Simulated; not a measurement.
## RaF2: lattice thermal conductivity, RTA xx against temperature, fitted and tested on a withheld row

The database entry behind the starting cell is an old determination (1936), so it need not match the best structure at ambient conditions.

System: RaF2, 1 Ra and 2 F in the cell, space group Fm-3m. Cell as run: a = 4.503, b = 4.503, c = 4.503 Å, angles 60.0, 60.0, 60.0°, 3 atoms. From the study “Phonon transport in RaF2 (Fm-3m)”.

Method: DFT PBE, scalar-relativistic, plane waves, PseudoDojo norm-conserving pseudopotentials. Settings shared by all rows: cutoff 1142.88 eV, 6×6×6 k-mesh, fixed occupations, search for lower states off, third order supercell 3×3×3, pair cutoff 4.653 Å, distances inside cutoff 3, atoms in the supercell 81, q-mesh of the transport sums 17×17×17, isotopes natural, dipole term asked on, 6×6×6 q-mesh, PAW set nc. The program's warnings: phonon interpolation lacks quadrupole term and rigid motions undeclared. The conductivities include the coherence part between close branches; the shares for grains, isotopes, branches and paths are of the relaxation-time populations alone. Cubic couplings among atoms farther apart than the pair cutoff are dropped, and neither the cutoff nor the q-mesh was shown to be converged here.

The table, with one value held back:

```csv
temperature (K),"lattice thermal conductivity, RTA xx (W/m/K)"
50,115.3
100,29.3
150,16.6
200,11.8
300,7.5
400,5.6
500,4.5
600,3.7
800,?
```

Q: Fit the rows given and predict the lattice thermal conductivity, RTA xx at temperature = 800 K.

**Law.** When phonons scatter mainly on other phonons, their number grows with T and κ falls roughly as 1/T at high temperature, a straight line of ln κ against ln T. Only rows from 300 K up are used. In symbols, ln κ = c0 + c1 ln T, with lattice thermal conductivity, RTA xx in W/m/K.

**Fit.** Least squares on 4 rows: the means are 6.0767 for ln T and 1.63753 for ln κ; the sums about the means are Sxx = 0.267858 and Sxy = -0.271806. So c1 = Sxy/Sxx = -1.0147 and c0 = 1.63753 − c1 × 6.0767 = 7.8038.

```csv
temperature (K),ln T,ln κ,computed,fit,computed − fit
300,5.7038,2.0149,7.5,7.51,-0.01
400,5.9915,1.7228,5.6,5.61,-0.01
500,6.2146,1.5041,4.5,4.47,0.03
600,6.3969,1.3083,3.7,3.72,-0.02
```

The exponent is c1 = -1.01, against −1 for the simple law.

**Prediction.** At temperature = 800 K, ln T = 6.6846, the fit gives ln κ = 1.0209, so the law predicts 2.78 W/m/K. The computed value is 2.8 W/m/K, within one unit of its last digit of the prediction. The row lies beyond the fitted rows, so this is an extrapolation.

Cost of the run (finite-displacement phonons and thermal conductivity, PBE, RaF2, 3 atoms in the unit cell, k-mesh 6×6×6, cutoff 1142.9 eV, q-mesh 6×6×6, third-order supercell 3×3×3, dense mesh 17×17×17): 7.3 min of wall time on 1 × NVIDIA GB200 with 18 threads of Arm Neoverse V2, shared host.

[Logs are printed without paths, hosts, clocks, repeated set-up lines and the standing remarks that a program may print on its own settings, such as how far it seeks lower states.]

[Hosts, paths, dates, database ids (printed as entryN), source tags and the programs' standing remarks are cut or masked in the printed files.]

[A step with changed settings may run another functional than the one named; its input shows which.]
